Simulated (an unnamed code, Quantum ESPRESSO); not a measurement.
# NdH2 (Fm-3m): what goes wrong in a phonon run, part 2 of 2

Aim: a sound run on NdH2 (Fm-3m), then inputs with one fault each.

Quantum ESPRESSO 7.5; DFT PBEsol, scalar-relativistic, plane waves, PseudoDojo norm-conserving, 4f in core pseudopotentials.

So far. Step 3 (Zone-centre response): The acoustic modes at Γ come out as far as 4.8 cm⁻¹ from zero, where they should vanish, a small numerical error.

## Step 5: Linear response at Γ: one k-point

The response is run on the faulty ground state of the step before.

It starts from a fresh copy of the ground state of step 4.

Input file ph.in:

```
phonons
 &inputph
    prefix='x',
    outdir='./tmp',
    fildyn='b.dyn',
    tr2_ph=1.0d-18,
    alpha_mix(1)=0.4,
    nmix_ph=8,
    niter_ph=50,
 /
0.000000000 0.000000000 0.000000000
```

The run is started by

```bash
> OMP_NUM_THREADS=1 mpirun -n 4 ph.x -nk 1 -in ph.in > ph.out
```

The program printed:

```text
[banners, grids, parts of the stress and lines that vanish by symmetry left out]
[banner, memory and clock lines left out]
Program PHONON v.7.5

     ./tmp/x.save/

     IMPORTANT: XC functional enforced from input :
     Exchange-correlation= PBESOL
                           (   1   4  10   8   0   0   0)
     Any further DFT definition will be discarded
     Please, verify this is what you really want

     Reading collected, re-writing distributed wavefunctions in ./tmp/

     Number and degeneracy of irreps per q-point
       N         xq(1)         xq(2)         xq(3)   N irreps
       1   0.000000000   0.000000000   0.000000000       9
     No degeneracy

     Calculation of q =    0.0000000   0.0000000   0.0000000

     phonons

     bravais-lattice index     =            2
     lattice parameter (alat)  =      10.2476  a.u.
     unit-cell volume          =     269.0361 (a.u.)^3
     number of atoms/cell      =            3
     number of atomic types    =            2
     kinetic-energy cut-off    =      64.0000  Ry
     charge density cut-off    =     256.0000  Ry
     convergence threshold     =      1.0E-18
     beta                      =       0.4000
     number of iterations used =            8
     Exchange-correlation= PBESOL
                           (   1   4  10   8   0   0   0)

     celldm(1)=   10.24763  celldm(2)=    0.00000  celldm(3)=    0.00000
     celldm(4)=    0.00000  celldm(5)=    0.00000  celldm(6)=    0.00000

     crystal axes: (cart. coord. in units of alat)
               a(1) = ( -0.5000  0.0000  0.5000 )
               a(2) = (  0.0000  0.5000  0.5000 )
               a(3) = ( -0.5000  0.5000  0.0000 )

     reciprocal axes: (cart. coord. in units 2 pi/alat)
               b(1) = ( -1.0000 -1.0000  1.0000 )
               b(2) = (  1.0000  1.0000  1.0000 )
               b(3) = ( -1.0000  1.0000 -1.0000 )

     Atoms inside the unit cell:

     Cartesian axes

     site n.  atom      mass           positions (alat units)
        1  Nd    144.2420   tau(    1) = (    0.00000    0.00000    0.00000  )
        2  H       1.0080   tau(    2) = (   -0.75000    0.75000    0.75000  )
        3  H       1.0080   tau(    3) = (   -0.25000    0.25000    0.25000  )

     Computing dynamical matrix for
                    q = (   0.0000000   0.0000000   0.0000000 )

     49 Sym.Ops. (with q -> -q+G )

     G cutoff =  680.9689  (   4660 G-vectors)     FFT grid: ( 40, 40, 40)

     number of k points=     1  Marzari-Vanderbilt smearing, width (Ry)=  0.0200
                       cart. coord. in units 2pi/alat
        k(    1) = (   0.0000000   0.0000000   0.0000000), wk =   2.0000000

     PseudoPot. # 1 for Nd read from file:
     ./pseudo/Nd.upf
     Pseudo is Norm-conserving + core correction, Zval = 11.0
     Using radial grid of 1764 points,  7 beta functions with:
                l(1) =   0
                l(2) =   0
                l(3) =   1
                l(4) =   1
                l(5) =   2
                l(6) =   2
                l(7) =   3

     PseudoPot. # 2 for H  read from file:
     ./pseudo/H.upf
     Pseudo is Norm-conserving, Zval =  1.0
     Using radial grid of 1180 points,  3 beta functions with:
                l(1) =   0
                l(2) =   0
                l(3) =   1

     Mode symmetry, O_h (m-3m)  point group:

     k=gamma and q=gamma tricks are used

     Atomic displacements:
     There are    9 irreducible representations

     Representation     1      1 modes -  To be done

     Representation     2      1 modes -  To be done

     Representation     3      1 modes -  To be done

     Representation     4      1 modes -  To be done

     Representation     5      1 modes -  To be done

     Representation     6      1 modes -  To be done

     Representation     7      1 modes - Calculated using symmetry

     Representation     8      1 modes - Calculated using symmetry

     Representation     9      1 modes - Calculated using symmetry

     Alpha used in Ewald sum =   2.6000

     Representation #   1 mode #   1

     Self-consistent Calculation

     Pert. #  1: Fermi energy shift (Ry) =     1.0202E-08     2.8720E-10

      thresh= 1.000E-02 alpha_mix =  0.400 |ddv_scf|^2 =  5.396E-06

     Pert. #  1: Fermi energy shift (Ry) =     3.0495E-09    -1.4051E-08

      thresh= 2.323E-04 alpha_mix =  0.400 |ddv_scf|^2 =  2.895E-07

     Pert. #  1: Fermi energy shift (Ry) =    -7.9175E-09    -3.8909E-08

      thresh= 5.381E-05 alpha_mix =  0.400 |ddv_scf|^2 =  1.353E-08

     Pert. #  1: Fermi energy shift (Ry) =     4.5425E-09     2.3122E-09

      thresh= 1.163E-05 alpha_mix =  0.400 |ddv_scf|^2 =  2.205E-11

     Pert. #  1: Fermi energy shift (Ry) =     1.3983E-08     2.7113E-08

      thresh= 4.696E-07 alpha_mix =  0.400 |ddv_scf|^2 =  5.708E-12

     Pert. #  1: Fermi energy shift (Ry) =     6.6096E-09     2.1810E-09

      thresh= 2.389E-07 alpha_mix =  0.400 |ddv_scf|^2 =  5.167E-14

     Pert. #  1: Fermi energy shift (Ry) =     6.3958E-09     2.4002E-09

      thresh= 2.273E-08 alpha_mix =  0.400 |ddv_scf|^2 =  1.366E-15

     Pert. #  1: Fermi energy shift (Ry) =     5.8784E-09     7.2895E-10

      thresh= 3.696E-09 alpha_mix =  0.400 |ddv_scf|^2 =  1.266E-16

     Pert. #  1: Fermi energy shift (Ry) =     5.6936E-09     2.1433E-10

      thresh= 1.125E-09 alpha_mix =  0.400 |ddv_scf|^2 =  2.679E-18

     Pert. #  1: Fermi energy shift (Ry) =     5.7192E-09     2.6512E-10

      thresh= 1.637E-10 alpha_mix =  0.400 |ddv_scf|^2 =  3.218E-19

     End of self-consistent calculation

     Convergence has been achieved

     Representation #   2 mode #   2

     Self-consistent Calculation

     Pert. #  1: Fermi energy shift (Ry) =    -9.2234E-09    -3.2949E-10

      thresh= 1.000E-02 alpha_mix =  0.400 |ddv_scf|^2 =  5.396E-06

     Pert. #  1: Fermi energy shift (Ry) =    -7.9881E-09     5.5144E-09

      thresh= 2.323E-04 alpha_mix =  0.400 |ddv_scf|^2 =  2.895E-07

     Pert. #  1: Fermi energy shift (Ry) =    -7.8227E-09     1.6242E-08

      thresh= 5.381E-05 alpha_mix =  0.400 |ddv_scf|^2 =  1.353E-08

     Pert. #  1: Fermi energy shift (Ry) =    -7.8624E-09     1.1240E-09

      thresh= 1.163E-05 alpha_mix =  0.400 |ddv_scf|^2 =  2.207E-11

[...]
End of self-consistent calculation

     Convergence has been achieved

     Representation #   3 mode #   3

     Self-consistent Calculation

[...]
End of self-consistent calculation

     Convergence has been achieved

     Representation #   4 mode #   4

     Self-consistent Calculation

[...]
End of self-consistent calculation

     Convergence has been achieved

     Representation #   5 mode #   5

     Self-consistent Calculation

[...]
End of self-consistent calculation

     Convergence has been achieved

     Representation #   6 mode #   6

     Self-consistent Calculation

[...]
Pert. #  1: Fermi energy shift (Ry) =    -5.1753E-06     7.0967E-10

[...]
Pert. #  1: Fermi energy shift (Ry) =    -4.1891E-07     1.1890E-09

      thresh= 2.713E-06 alpha_mix =  0.400 |ddv_scf|^2 =  2.150E-11

     Pert. #  1: Fermi energy shift (Ry) =    -1.6041E-07     7.6064E-10

      thresh= 4.637E-07 alpha_mix =  0.400 |ddv_scf|^2 =  3.635E-12

     Pert. #  1: Fermi energy shift (Ry) =    -5.4757E-08     3.1917E-10

      thresh= 1.907E-07 alpha_mix =  0.400 |ddv_scf|^2 =  1.243E-13

     Pert. #  1: Fermi energy shift (Ry) =     1.2368E-08     4.3553E-10

      thresh= 3.525E-08 alpha_mix =  0.400 |ddv_scf|^2 =  7.534E-15

     Pert. #  1: Fermi energy shift (Ry) =     7.3949E-09     4.2413E-10

      thresh= 8.680E-09 alpha_mix =  0.400 |ddv_scf|^2 =  2.823E-16
      thresh= 1.680E-09 alpha_mix =  0.400 |ddv_scf|^2 =  4.179E-17

     Pert. #  1: Fermi energy shift (Ry) =    -1.2861E-09     4.0933E-10

      thresh= 6.465E-10 alpha_mix =  0.400 |ddv_scf|^2 =  8.250E-19

     End of self-consistent calculation

     Convergence has been achieved

     Number of q in the star =    1
     List of q in the star:
          1   0.000000000   0.000000000   0.000000000

     Diagonalizing the dynamical matrix

     q = (    0.000000000   0.000000000   0.000000000 )

 **************************************************************************
     freq (    1) =     -79.082552 [THz] =   -2637.909981 [cm-1]
     freq (    2) =     -79.082544 [THz] =   -2637.909729 [cm-1]
     freq (    3) =     -79.082543 [THz] =   -2637.909707 [cm-1]
     freq (    4) =      -0.151123 [THz] =      -5.040918 [cm-1]
     freq (    5) =      -0.150781 [THz] =      -5.029517 [cm-1]
     freq (    6) =      -0.150756 [THz] =      -5.028688 [cm-1]
     freq (    7) =      36.712780 [THz] =    1224.606522 [cm-1]
     freq (    8) =      36.712782 [THz] =    1224.606589 [cm-1]
     freq (    9) =      36.712885 [THz] =    1224.610040 [cm-1]
 **************************************************************************

     Mode symmetry, O_h (m-3m)  point group:

     freq (   1-   1) =      -2637.9  [cm-1]   -->   ?
     freq (   2-   2) =      -2637.9  [cm-1]   -->   ?
     freq (   3-   3) =      -2637.9  [cm-1]   -->   ?
     freq (   4-   4) =         -5.0  [cm-1]   -->   ?
     freq (   5-   5) =         -5.0  [cm-1]   -->   ?
     freq (   6-   6) =         -5.0  [cm-1]   -->   ?
     freq (   7-   9) =       1224.6  [cm-1]   --> T_2g G_25' G_5+ R
```

The run ended normally, but on settings that are not sound.

The fault: one k-point; the modes run from -2638 to 1225 cm⁻¹, where the sound run has -5 to 1050 cm⁻¹.

One point can't stand for the zone of a small cell; the mesh has to be converged.

## Step 6: Ground state: an atom off its rest

Input file scf.in:

```
 &control
    calculation='scf',
    prefix='x',
    outdir='./tmp',
    pseudo_dir='./pseudo',
    tprnfor=.true.,
    tstress=.true.,
 /
 &system
    ibrav=2,
    celldm(1)=10.24763189,
    nat=3,
    ntyp=2,
    ecutwfc=64.0,
    input_dft='pbesol',
    occupations='smearing',
    smearing='mv',
    degauss=0.02,
 /
 &electrons
    conv_thr=1.0d-10,
    mixing_beta=0.7,
    electron_maxstep=60,
 /
ATOMIC_SPECIES
 Nd    144.2420  Nd.upf
 H       1.0080  H.upf
ATOMIC_POSITIONS crystal
 Nd    -0.036881226   0.036881226  -0.018440613
 H      0.750000000   0.750000000   0.750000000
 H      0.250000000   0.250000000   0.250000000
K_POINTS automatic
 12 12 12 0 0 0
```

The run is started by

```bash
> OMP_NUM_THREADS=1 mpirun -n 4 pw.x -nk 4 -in scf.in > scf.out
```

The program printed:

```text
[banners, grids, parts of the stress and lines that vanish by symmetry left out]
[banner, memory and clock lines left out]
Program PWSCF v.7.5

[...]
Exchange-correlation= PBESOL
                           (   1   4  10   8   0   0   0)
[...]
kinetic-energy cutoff     =      64.0000  Ry
     charge density cutoff     =     256.0000  Ry
     scf convergence threshold =      1.0E-10
[...]
Exchange-correlation= PBESOL
                           (   1   4  10   8   0   0   0)
[...]
2 Sym. Ops. (no inversion) found
[...]
number of k points=   476  Marzari-Vanderbilt smearing, width (Ry)=  0.0200
[...]
End of self-consistent calculation
[...]
the Fermi energy is     9.5526 ev
!    total energy              =     -78.72816545 Ry
[...]
convergence has been achieved in   8 iterations
[...]
atom    1 type  1   force =    -0.03261480   -0.01153049    0.00000000
     atom    2 type  2   force =     0.01630740    0.00576525    0.00253598
     atom    3 type  2   force =     0.01630740    0.00576525   -0.00253598
     Total force =     0.042519     Total SCF correction =     0.000001
[...]
total   stress  (Ry/bohr**3)                   (kbar)     P=        5.70
[...]
XML data file, charge density, pseudopotentials, collected wavefunctions
```

Hardware: 4 MPI ranks.

The run ended normally, but on settings that are not sound.

The fault: an atom off its rest; the pressure is 0.5703 GPa against -0.01400 GPa in the sound run.

Away from a minimum forces act and symmetry drops; the atoms have to be relaxed first.

## Step 7: Zone-centre response: an atom off its rest

The response is run on the faulty ground state of the step before.

It starts from a fresh copy of the ground state of step 6.

ph.in is that of step 5.

The run is started by

```bash
> OMP_NUM_THREADS=1 mpirun -n 4 ph.x -nk 4 -in ph.in > ph.out
```

The program printed:

```text
[banners, grids, parts of the stress and lines that vanish by symmetry left out]
[banner, memory and clock lines left out]
Program PHONON v.7.5

[...]
Exchange-correlation= PBESOL
                           (   1   4  10   8   0   0   0)
[...]
kinetic-energy cut-off    =      64.0000  Ry
     charge density cut-off    =     256.0000  Ry
     convergence threshold     =      1.0E-18
[...]
Exchange-correlation= PBESOL
                           (   1   4  10   8   0   0   0)
[...]
q = (   0.0000000   0.0000000   0.0000000 )
      3 Sym.Ops. (with q -> -q+G )
     G cutoff =  680.9689  (  18643 G-vectors)     FFT grid: ( 40, 40, 40)
     number of k points=   476  Marzari-Vanderbilt smearing, width (Ry)=  0.0200
[...]
Mode symmetry, C_s (m)     point group:
[...]
Representation #   1 mode #   1
[...]
End of self-consistent calculation
     Convergence has been achieved
     Representation #   2 mode #   2
[...]
End of self-consistent calculation
     Convergence has been achieved
     Representation #   3 mode #   3
[...]
Pert. #  1: Fermi energy shift (Ry) =     1.4514E-05    -1.5510E-25

      thresh= 2.738E-07 alpha_mix =  0.400 |ddv_scf|^2 =  2.873E-12
```

Hardware: 4 MPI ranks.

The run was cut off at its time limit.

The fault: an atom off its rest.

Away from a minimum forces act and symmetry drops; the atoms have to be relaxed first.

## Step 8: Outcome

```yaml
one_k_point_pw_x: ran to the end; the pressure is 28.88 GPa against -0.01400 GPa in the sound run
one_k_point_ph_x: ran to the end; the modes run from -2638 to 1225 cm⁻¹, where the sound run has -5 to 1050 cm⁻¹
an_atom_off_its_rest_pw_x: ran to the end; the pressure is 0.5703 GPa against -0.01400 GPa in the sound run
an_atom_off_its_rest_ph_x: cut off at the time limit
```

What this shows: It runs on without an error for one k-point; there the results, not the exit status, have to be read. With an atom off its rest the run met its time limit without a result.

[Host names and launcher messages were left out of these logs when they were recorded.]

[Logs are printed without paths, hosts, clocks, repeated set-up lines and the standing remarks that a program may print on its own settings, such as how far it seeks lower states.]

[Hosts, paths, dates, database ids (printed as entryN), source tags and the programs' standing remarks are cut or masked in the printed files.]
